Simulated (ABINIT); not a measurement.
# KF (Carobbiite): G0W0 in ABINIT against the exchange cutoff, part 2 of 2

Aim: move the exchange cutoff of a G0W0 run on KF (Carobbiite) over a wide range.

ABINIT 10.8.3; LDA and many-body steps on it, plane waves. Known limits of the many-body steps: not at the basis limit; coarse k mesh.

So far. Step 2 (Screening, 4×4×4 mesh, 29 bands, screening to 106.1 eV): Local fields lower ε∞ by 9 %. On a Γ-centred mesh this coarse the value itself is usually too large, while a short band sum pulls it down.

## Step 5: 14.4 Ha

Level of this step: G0W0 on LDA, plane waves, norm-conserving pseudopotentials (ABINIT).

The self-energy is evaluated for the states that the input lists, and the levels follow from it, in one-shot runs by the linearised quasiparticle equation.

Input file run.abi:

```
acell 3*1.0 Angstrom
rprim 
  -0.000000000000 2.671850000000 2.671850000000
  2.671850000000 -0.000000000000 2.671850000000
  2.671850000000 2.671850000000 0.000000000000
ntypat 2
znucl 19 9
natom 2
typat 1 2
xred 
  0.000000000000 0.000000000000 0.000000000000
  0.500000000000 0.500000000000 0.500000000000
pp_dirpath "pseudos"
pseudos "K.upf, F.upf"
ecut 36
ngkpt 4 4 4
nshiftk 1
shiftk 0 0 0
kptopt 1
chksymbreak 0
istwfk *1
occopt 1
irdwfk 1
optdriver 4
nband 29
gwcalctyp 0
ecutsigx 14.4
symsigma 1
nkptgw 1
kptgw 
  0.0000000000 0.0000000000 0.0000000000
bdgw 
  6 12
ecuteps 3.9
irdscr 1
ppmodel 1
indata_prefix "in"
outdata_prefix "out"
tmpdata_prefix "tmp"
```

Launch:

```bash
$ OMP_NUM_THREADS=1 mpirun -n 4 abinit run.abi > log
```

The log of the run:

```text
.Version 10.8.3 of ABINIT. v10.8.2 released Aug 2026.

 Symmetries : space group Fm -3 m (#225); Bravais cF (face-center cubic)
[... echo of the input left out ...]
== DATASET  1 ==================================================================
-   mpi_nproc: 4, omp_nthreads: 1 (-1 if OMP is not activated)

--- !DatasetInfo
iteration_state: {dtset: 1, }
dimensions: {natom: 2, nkpt: 8, mband: 29, nsppol: 1, nspinor: 1, nspden: 1, mpw: 2685, }
cutoff_energies: {ecut:  36.0, pawecutdg:  -1.0, }
[...]
10  10.239 -11.047  -4.813  -2.418   0.893  -0.120  -7.640   3.407  13.645
       11  10.239 -11.047  -4.813  -2.418   0.893  -0.120  -7.640   3.407  13.645
       12  10.239 -11.047  -4.813  -2.418   0.893  -0.120  -7.640   3.407  13.645

== END DATASET(S) ==============================================================
================================================================================

 -outvars: echo values of variables after computation  --------
           etotal      0.0000000000E+00
            nband          29
             nkpt           8
          spgroup         225
 [... the other variables as echoed above ...]

 Calculation completed.
```

Elapsed: 2.7 s, on 4 MPI ranks of Arm Neoverse V1, shared host; peak memory 0.11 GiB.

This step gave:

```
G0W0 gap on the points computed              : 9.609 eV
starting gap on the mesh                     : 5.821 eV
k of the valence top                         : 0, 0, 0
k of the conduction bottom                   : 0, 0, 0
least direct G0W0 gap on the computed points : 9.609 eV
```

The gap on the mesh goes from 5.82 eV to 9.61 eV, a correction of +3.79 eV.

## Step 6: 25.2 Ha

Changes to run.abi since step 5:

```diff
@@ -26,3 +26,3 @@
 gwcalctyp 0
-ecutsigx 14.4
+ecutsigx 25.2
 symsigma 1
```

The log of the run:

```text
.Version 10.8.3 of ABINIT. v10.8.2 released Aug 2026.

 Symmetries : space group Fm -3 m (#225); Bravais cF (face-center cubic)
[... echo of the input left out ...]
== DATASET  1 ==================================================================
-   mpi_nproc: 4, omp_nthreads: 1 (-1 if OMP is not activated)

--- !DatasetInfo
iteration_state: {dtset: 1, }
dimensions: {natom: 2, nkpt: 8, mband: 29, nsppol: 1, nspinor: 1, nspden: 1, mpw: 2685, }
cutoff_energies: {ecut:  36.0, pawecutdg:  -1.0, }
[...]
10  10.239 -11.047  -4.835  -2.418   0.893  -0.120  -7.659   3.387  13.626
       11  10.239 -11.047  -4.835  -2.418   0.893  -0.120  -7.659   3.387  13.626
       12  10.239 -11.047  -4.835  -2.418   0.893  -0.120  -7.659   3.387  13.626

== END DATASET(S) ==============================================================
================================================================================

 -outvars: echo values of variables after computation  --------
           etotal      0.0000000000E+00
            nband          29
             nkpt           8
          spgroup         225
 [... the other variables as echoed above ...]

 Calculation completed.
```

It took 2.7 s on 4 MPI ranks; peak memory 0.12 GiB.

This step gave:

| Property | Result |
| --- | --- |
| G0W0 gap on the points computed | 9.879 eV |
| starting gap on the mesh | 5.821 eV |
| k of the valence top | 0, 0, 0 |
| k of the conduction bottom | 0, 0, 0 |
| least direct G0W0 gap on the computed points | 9.879 eV |

Against the run before, the gap moves by +0.270 eV.

## Step 7: 36 Ha

Changes to run.abi since step 6:

```diff
@@ -26,3 +26,3 @@
 gwcalctyp 0
-ecutsigx 25.2
+ecutsigx 36
 symsigma 1
```

The log of the run:

```text
.Version 10.8.3 of ABINIT. v10.8.2 released Aug 2026.

 Symmetries : space group Fm -3 m (#225); Bravais cF (face-center cubic)
[... echo of the input left out ...]
== DATASET  1 ==================================================================
-   mpi_nproc: 4, omp_nthreads: 1 (-1 if OMP is not activated)

--- !DatasetInfo
iteration_state: {dtset: 1, }
dimensions: {natom: 2, nkpt: 8, mband: 29, nsppol: 1, nspinor: 1, nspden: 1, mpw: 2685, }
cutoff_energies: {ecut:  36.0, pawecutdg:  -1.0, }
[...]
10  10.239 -11.047  -4.836  -2.418   0.893  -0.120  -7.661   3.386  13.624
       11  10.239 -11.047  -4.836  -2.418   0.893  -0.120  -7.661   3.386  13.624
       12  10.239 -11.047  -4.836  -2.418   0.893  -0.120  -7.661   3.386  13.624

== END DATASET(S) ==============================================================
================================================================================

 -outvars: echo values of variables after computation  --------
           etotal      0.0000000000E+00
            nband          29
             nkpt           8
          spgroup         225
 [... the other variables as echoed above ...]

 Calculation completed.
```

The job ended after 2.8 s (4 MPI ranks; peak memory 0.14 GiB; 11 s of CPU time).

This step gave:

* G0W0 gap on the points computed: 9.927 eV
* starting gap on the mesh: 5.821 eV
* k of the valence top: 0, 0, 0
* k of the conduction bottom: 0, 0, 0
* least direct G0W0 gap on the computed points: 9.927 eV

Against the run before, the gap moves by +0.048 eV.

## Step 8: Side by side

Times are wall times on 4 MPI ranks of Arm Neoverse V1, shared host, good to a factor of about two. A run's time includes the screening step that it read.

| run | mesh | bands | screening cutoff (eV) | DFT gap (eV) | gap on the mesh (eV) | direct (eV) | ε∞ used | time |
| --- | --- | --- | --- | --- | --- | --- | --- | --- |
| 3.6 Ha | 4×4×4 | 29 | 106.1 | 5.821 | 7.141 | 7.141 | 1.93 | 6.7 s |
| 7.2 Ha | 4×4×4 | 29 | 106.1 | 5.821 | 8.868 | 8.868 | 1.93 | 6.9 s |
| 14.4 Ha | 4×4×4 | 29 | 106.1 | 5.821 | 9.609 | 9.609 | 1.93 | 7 s |
| 25.2 Ha | 4×4×4 | 29 | 106.1 | 5.821 | 9.879 | 9.879 | 1.93 | 7 s |
| 36 Ha | 4×4×4 | 29 | 106.1 | 5.821 | 9.927 | 9.927 | 1.93 | 7.1 s |

## Step 9: Summary of results

```
3.6 Ha       : 7.141 eV
7.2 Ha       : 8.868 eV
14.4 Ha      : 9.609 eV
25.2 Ha      : 9.879 eV
36 Ha        : 9.927 eV
known limits : not at the basis limit; coarse k mesh
```

What this shows: The setting moved: exchange cutoff. From 3.6 Ha to 36 Ha the gap moves by +2.79 eV. The last step still moves it by +0.048 eV. Bands and screening cutoff are coupled, so a series along one setting does not show full convergence. Below the screening cutoff the correlation part is cut too. Bands and cutoff are finite, so the gap is not at the basis limit. The miss can reach some tenths of an eV and take either sign; the mesh is an error of its own. In the G0W0 runs levels were corrected at 1 k point alone, so a gap called «on the mesh» is the least over those, and an edge elsewhere would be missed. The 4×4×4 mesh is coarse for this cell, which bears on the long-range parts of exchange and screening.

[Paths, hosts, dates, memory and timing lines, banners, echoed tables and standing remarks are left out of the program output.]

[Logs are printed without paths, hosts, clocks, repeated set-up lines and the standing remarks that a program may print on its own settings, such as how far it seeks lower states.]

[Runs of the session that timed out or met a known fault of the program may be left out.]

[Hosts, paths, dates, database ids (printed as entryN), source tags and the programs' standing remarks are cut or masked in the printed files.]

[G0W0 gaps are taken among the corrected bands and points alone; a level outside them can change the order at an edge.]

[Where the unnamed code stands beside ABINIT at settings called matched, ABINIT's density can come from a denser mesh and the files from another edition; pairs whose starting gaps differed by over 0.03 eV were left out, so agreement reads better than it is.]
